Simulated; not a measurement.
# V_O (+1) in a 54-atom cell of CaO (Fm-3m), part 2 of 2

One charge state (+1) of a vacancy in CaO (Fm-3m), run in a cell of 54 host atoms with 1 O taken out.

Plane-wave PAW DFT, r2SCAN; relaxation and single points of a defect supercell at fixed charge in a uniform background.

So far: The starting structure; Geometry, r2SCAN.

**3. Levels and charges at this geometry**

Level of this step: plane-wave PAW DFT, r2SCAN; single point of a charged defect supercell on the structure relaxed with r2SCAN; PAW set soft_1.

The relaxed structure is kept and the sampling changed to a 2×2×2 shifted mesh. This run also reports how far each state near the gap is spread, and the spin density at the nuclei.

The sampling is now a 2×2×2 shifted mesh.

qp1_M1.point/input.yaml

```yaml
crystal:
  checkpoint: "../qp1_M1.relax.run"
  host: checkpoint
total_charge: 1
basis:
  ecutwfc: 500
  xc_grid: 2
hamiltonian:
  xc: r2scan
  pseudopotentials: { kind: paw, paw: { folder: soft_1 } }
kpoints:
  mp_grid: { grid: [2, 2, 2], shift: [0.5, 0.5, 0.5] }
magnetization:
  spin_polarized: true
  initial_magnetization: 1
  spin_locking: { lock_magnetization: hard }
scf:
  occupations: { method: fermi_dirac, width: 0.01 }
  max_iter: 80
output:
  forces: true
  eigenvalues: true
  charged_corrections:
    epsilon: 3.85
    static_epsilon: 16.67
    defect_position: [0.5, 0.5, 0.5]
  eigenstates: { localisation: true }
  populations: true
  efg: {}
checkpoint:
  read: "../qp1_M1.relax.run"
  write: "../qp1_M1.point.run"
  compress: false
  write_wavefunctions: false
  write_every: 100000
```

Launch:

```bash
$ dft run input.yaml --threads 4 --pin off --max-ram 15073MiB --backend cpu --events-out ev --progress --plain --runs-dir out
```

Numbers of over 12 decimals in the logs are rounded to 6 here.

The log of the run:

```text
[...]
crystal.checkpoint: the structure is that of <dir>, a `relax` run, at its step 5: its result, under r2scan at a charge of 1 e; 53 atoms read, 0 with a starting moment; crystal.structure_sha256 for this input is
[...]
Crystal: 53 atoms, lattice volume = 679.343 Å³
Basis set: ecut = 500 eV, 17153 PW (Γ), exchange–correlation on 144×144×144 points (8 copies of the dense FFT grid, shifted against one another)
Bands: 266, of which v1, the nominal top of the filled ones, is band 213 counted from 1 (212 counted from 0)
Symmetry: 1 space group operations
[...]
k-points: 4 of 8 (time reversal used)
[...]
Stability of the state it starts from, as read at its close in the collinear treatment: not read, because the mixer in use, unlike msr1, does not test its closes by its own steps (another_mixer); its run was given moments
Starting moments: Σ|m| = 1 μB on 53 of 53 sites; this step starts from the density that it was given
[...]
SCF iter   8: F=-64076.480427 eV  HF=-64076.480427 eV  |F-HF|=3.00e-9  |Δ(HF+E_count)|=   1.10e-8  Δρ=8.40e-7 (↑7.47e-7 ↓8.40e-7)  dr2=1.28e-8  dr2_τ=3.17e-10  dr2_m=2.45e-10  M=1.000 μB ∫|m|=1.028 μB  ethr=1.44e-11  ⟨swp⟩=3.5  Hψ=4852  notcnv=0
SCF 1 converged in 8 iterations: F = -64076.480427 eV  dr2 = 1.28e-8
[...]
this state was not tested for a lower state beside it, because the mixer in use, unlike msr1, does not test its closes by its own steps (another_mixer; see scf.mixing.algorithm and scf.lower_state_search)
SCF converged after 8 iterations
Magnetization: 1.0000 μB (213.0000 up, 212.0000 down)
Absolute magnetization: 1.0309 μB (∫|ρ↑−ρ↓|, with the PAW one-centre terms)
[...]
Per-site moments (μB) at R_I (Å): [(0.00134914, 0.959286), (8.679331796540202e-5, 0.957937), (0.000277364, 0.957962), [... 50 left out ...]
Free energy (F): -64076.480427 eV
[...]
Internal energy: -64076.480427 eV  (E = F + TS)
E sigma→0 (E₀):  -64076.480427 eV
Fermi energy:    11.162926 (↑ 11.556338, ↓ 10.162516) eV
[...]
--- Forces (eV/Å), atoms counted from 1 ---
  atom   1  Ca     0.00076973    -0.00004166    -0.00161262
  atom   2  O      0.00090867     0.00191785     0.00181014
  [... 23 atoms left out ...]
  atom  26  O     -0.00562534    -0.00571901     0.00248192
  [... 1 atom left out ...]
  atom  28  Ca     0.00872088     0.01778339     0.03400019
  [... 2 atoms left out ...]
  atom  31  O      0.00028291     0.00110583    -0.00114326
  atom  32  Ca     0.01383614     0.03466314     0.01480475
  [... 1 atom left out ...]
  atom  34  Ca    -0.03326873    -0.01405074    -0.00945211
  [... 8 atoms left out ...]
  atom  43  O     -0.00059243    -0.00048416    -0.00034161
  atom  44  Ca     0.03967680     0.01709107     0.00965966
  atom  45  O     -0.00261058     0.00622622     0.00489717
  atom  46  Ca    -0.01602792    -0.03820286    -0.01488255
  [... 3 atoms left out ...]
  atom  50  Ca    -0.00943472    -0.01421418    -0.03832581
  [... 3 atoms left out ...]
  max |Σ_I F_I| component: 3.05e-2 eV/Å
--- PAW observables at the nuclei: V_zz in 10²¹ V/m², potentials from the cell's mean, atoms counted from 1 ---
  [... 50 lines on atoms farther from the defect left out ...]
  atom  26  O  V_zz =    +0.570697   η = 0.1910   by run symmetry: allowed
            electrostatic potential = -625.925281 V   contact ρ = 2154.985053 e/Å³   contact ρ_s (e/Å³): all electrons +0.027990, valence +0.034805
  [... 2 lines on atoms farther from the defect left out ...]
  atom  28  Ca V_zz =    +4.238974   η = 0.0025   by run symmetry: allowed
[...]
atom  31  O  V_zz =    +0.585675   η = 0.2485   by run symmetry: allowed
[...]
atom  32  Ca V_zz =    +4.236273   η = 0.0021   by run symmetry: allowed
[...]
atom  34  Ca V_zz =    +4.240388   η = 0.0029   by run symmetry: allowed
[...]
atom  43  O  V_zz =    +0.584465   η = 0.2459   by run symmetry: allowed
[...]
atom  44  Ca V_zz =    +4.231997   η = 0.0028   by run symmetry: allowed
[...]
atom  45  O  V_zz =    +0.570545   η = 0.1919   by run symmetry: allowed
[...]
atom  46  Ca V_zz =    +4.235011   η = 0.0018   by run symmetry: allowed
[...]
atom  50  Ca V_zz =    +4.236120   η = 0.0026   by run symmetry: allowed
[...]
--- Charged-cell corrections in eV (Makov–Payne, q = +1.000 e, ε = 3.850 of the electrons, 16.670 with the ions) ---
[...]
E_corr1          = +0.614428  (monopole, q²α_M/2εL)
  F Makov-Payne    = n/a  (the rows are of the electrons' constant alone; dft place-levels tells what screens the charge)
[...]
--- Band table (eV; the first three rows and the last of 8) ---
[...]
[... further k-points left out ...]
--- Löwdin populations: 53 sites ---
  site symbol       q [e]    m [muB]
     0     Ca      8.3184     0.0011
     1      O      7.3730     0.0001
  [... 23 atoms left out ...]
    25      O      7.3754     0.0069
  [... 1 atom left out ...]
    27     Ca      8.3817     0.0817
  [... 2 atoms left out ...]
    30      O      7.3752     0.0070
    31     Ca      8.3817     0.0818
  [... 1 atom left out ...]
    33     Ca      8.3817     0.0818
  [... 8 atoms left out ...]
    42      O      7.3752     0.0069
    43     Ca      8.3817     0.0817
    44      O      7.3753     0.0069
    45     Ca      8.3817     0.0817
  [... 3 atoms left out ...]
    49     Ca      8.3817     0.0817
  [... 3 atoms left out ...]
  spilling = 0.019338 (of n_electrons = 425.000000)
```

The job ended after 2.9 min (4 threads of Arm Neoverse V2, shared host; peak memory 4.8 GiB; 11 min of CPU time).

Reading the cycles: dr2 is the Hartree energy of the density residual (eV), the measure of convergence; HF is the Harris–Foulkes estimate of the energy, which meets the free energy F at convergence.

Under r2SCAN at a 2×2×2 shifted mesh the largest force component on this structure is 0.04 eV/Å.

States next to the filling edge at the first k-point, on the run's own zero (eigenstates.tsv). The participation number counts the atoms that a state is spread over, of 53; bands count from 0.

```csv
spin,band,energy (eV),occupation,participation,largest share on,share
down,206,8.045,1.00,20.2,O2,0.09
down,207,8.046,1.00,20.2,O2,0.09
down,208,8.053,1.00,20.2,O8,0.07
down,209,8.153,1.00,24.3,O2,0.06
down,210,8.290,1.00,24.4,O8,0.06
down,211,8.290,1.00,24.4,O35,0.06
down,212,12.028,0.00,8.7,Ca28,0.14
down,213,13.101,0.00,45.7,Ca42,0.03
down,214,13.101,0.00,45.7,Ca38,0.03
down,215,13.102,0.00,44.3,Ca1,0.04
down,216,13.608,0.00,44.8,Ca11,0.03
up,207,8.042,1.00,20.0,O2,0.09
up,208,8.050,1.00,20.1,O8,0.07
up,209,8.145,1.00,23.9,O2,0.06
up,210,8.286,1.00,24.2,O8,0.06
up,211,8.286,1.00,24.2,O35,0.06
up,212,10.235,1.00,8.6,Ca28,0.14
up,213,13.078,0.00,42.8,Ca28,0.04
up,214,13.092,0.00,45.4,Ca32,0.03
up,215,13.092,0.00,45.4,Ca28,0.03
up,216,13.594,0.00,44.5,Ca50,0.03
up,217,13.594,0.00,44.5,Ca32,0.03
```

Under r2SCAN at the first k-point of a 2×2×2 shifted mesh, the highest filled state is spin up, spread over 9 of 53 atoms, and the lowest empty one, 1.79 eV above it, is spin down, spread over 9 of 53 atoms.

Löwdin populations of the atoms near the centre, and their excess over far atoms of the same element, which can also hold differences between inequivalent host sites (the log counts sites from 0):

```csv
atom,distance from the centre (Å),electrons,excess
Ca50,2.40,8.382,0.060
Ca44,2.40,8.382,0.060
Ca32,2.40,8.382,0.060
Ca46,2.41,8.382,0.060
Ca34,2.41,8.382,0.060
Ca28,2.41,8.382,0.060
O43,3.26,7.375,0.004
O31,3.26,7.375,0.004
```

The atoms' spheres hold 0.21 of the 1 μB, none over 0.03 μB.

Isotropic hyperfine couplings from the contact spin densities (Fermi contact term with core polarisation, no dipolar part), the largest:

```csv
atom,isotope,distance from the centre (Å),contact spin density (e/Å³),A (MHz)
Ca34,43Ca,2.41,0.707,-31.5
Ca32,43Ca,2.40,0.706,-31.5
Ca28,43Ca,2.41,0.706,-31.5
Ca50,43Ca,2.40,0.705,-31.5
Ca46,43Ca,2.41,0.705,-31.5
Ca44,43Ca,2.40,0.705,-31.5
O14,17O,4.65,0.0350,-3.1
O18,17O,4.65,0.0349,-3.1
O37,17O,4.65,0.0349,-3.1
O49,17O,4.65,0.0349,-3.1
```

From the caveats of place-levels on the r2SCAN run of this state at a 2×2×2 shifted mesh, each cut to its opening words:

- charge +1 (1 μB): its alignment with the host at atomic sites is doubtful: the cell is too small to show whether the defect's potential has decayed: take a larger one
- charge +1 (1 μB): flagged: stability check not made

**4. Results**

```json
{"charge": "+1", "total moment": "1.00 μB, locked in the input", "energy gained in the first finished relaxation of this state as set up": "1.10 eV, from the randomly displaced start", "largest displacement from the ideal sites": "0.08 Å", "atoms nearest to the centre": "Ca 2.40, Ca 2.40, Ca 2.40, Ca 2.41, Ca 2.41, Ca 2.41 Å", "correction by place-levels, image charge and alignment (r2SCAN)": "0.05 eV", "highest filled state at the first k-point": "spin up, spread over 9 of 53 atoms", "lowest empty state at the first k-point": "1.79 eV above it, spin down, spread over 9 of 53 atoms", "largest contact hyperfine coupling": "-32 MHz (43Ca, Ca34)"}
```

At charge +1 the cell relaxes by 1.10 eV from its start (a figure that depends in part on that start) in its first finished relaxation; after the last one (r2SCAN) atoms stand up to 0.08 Å from the ideal sites; at the first k-point the highest filled state is spread over 9 of 53 atoms and the lowest empty one lies 1.79 eV above it. place-levels (r2SCAN) holds charge +1 at 1 μB, and puts (+2/+1) at 1.47 eV and (+1/0) at 3.43 eV above the valence top, with a gap of 4.15 eV. The energy fell by 1.096 eV from the randomly displaced start; against the sites as typed, Ca44 ends farthest off, by 0.08 Å, once the mean shift is taken out. Against a neutral run at the same places, place-levels reads the difference in charge as narrow (0.66 Å where it is widest against the cell, wide from 1.40 Å); the carrier so read can be that of either run. Keep in mind: r2SCAN makes the gap too small and tends to spread out bound carriers.

[Logs are printed without paths, hosts, clocks, repeated set-up lines and the standing remarks that a program may print on its own settings, such as how far it seeks lower states.]

[Hosts, paths, dates, database ids (printed as entryN), source tags and the programs' standing remarks are cut or masked in the printed files.]

[A defect's name tells the site on which it was built; relaxed atoms can leave that site.]

[For some hosts the program warned that the k-mesh of the response run may be too coarse for force constants and the static dielectric constant; such warnings are not shown here.]
